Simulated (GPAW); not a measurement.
### SnSe2 (P-3m1): one start, several treatments of the self-energy

Symmetry: P-3m1, No. 164, trigonal system. Conventional cell: a = 3.811 Å, b = 3.811 Å, c = 6.136 Å, α = 90.00°, β = 90.00°, γ = 120.00°. Nearest to Sn lie 6 Se at 2.68 Å. Se has 3 Sn at 2.68 Å nearest. Farther neighbours and most contacts between anions are not listed.

```xyz
3
Lattice="3.8110 0.0000 0.0000 -1.9055 3.3004 0.0000 0.0000 0.0000 6.1360" Properties=species:S:1:pos:R:3 pbc="T T T"
Sn    0.0000    0.0000    0.0000
Se    0.0000    2.2003    1.5279
Se    1.9055    1.1001    4.6081
```

- method: DFT, PBE, plane waves, PAW (and 1 further level or step)
- program: GPAW 26.7.0
- settings of one run: cutoff 450 eV, GPAW PAW setups 1.2.1 data release, 6×6×4 k-mesh, nbands 185
- cost: 3 runs, 8.7 min in all on 8 MPI ranks of AMD EPYC 7R43, shared host (the runs of this entry)
- notes: The cell and positions come from the Crystallography Open Database and are kept as given unless a step says otherwise. Limits: no spin-orbit coupling. Bands and cutoff are finite, so the gap is not at the basis limit. The miss can reach some tenths of an eV and take either sign; the mesh is an error of its own. The 6×6×4 mesh is coarse for this cell, which bears on the long-range parts of exchange and screening.
- G0W0, Godby-Needs plasmon pole: 1.486 eV
- G0W0 with rALDA vertex: 1.486 eV
- known limits: not at the basis limit; no spin-orbit coupling; coarse k mesh

G0W0 with rALDA vertex: no change against G0W0, Godby-Needs plasmon pole, at other bands or cutoff, so not like for like. With the rALDA kernel as a vertex the gap is 1.44 eV (in the polarisability), 1.56 eV (in the self-energy) and 1.51 eV (in both), against 1.49 eV without.

[Paths, hosts, dates, memory and timing lines, banners, echoed tables and standing remarks are left out of the program output.]

[Logs are printed without paths, hosts, clocks, repeated set-up lines and the standing remarks that a program may print on its own settings, such as how far it seeks lower states.]

[Runs of the session that timed out or met a known fault of the program may be left out.]

[Hosts, paths, dates, database ids (printed as entryN), source tags and the programs' standing remarks are cut or masked in the printed files.]
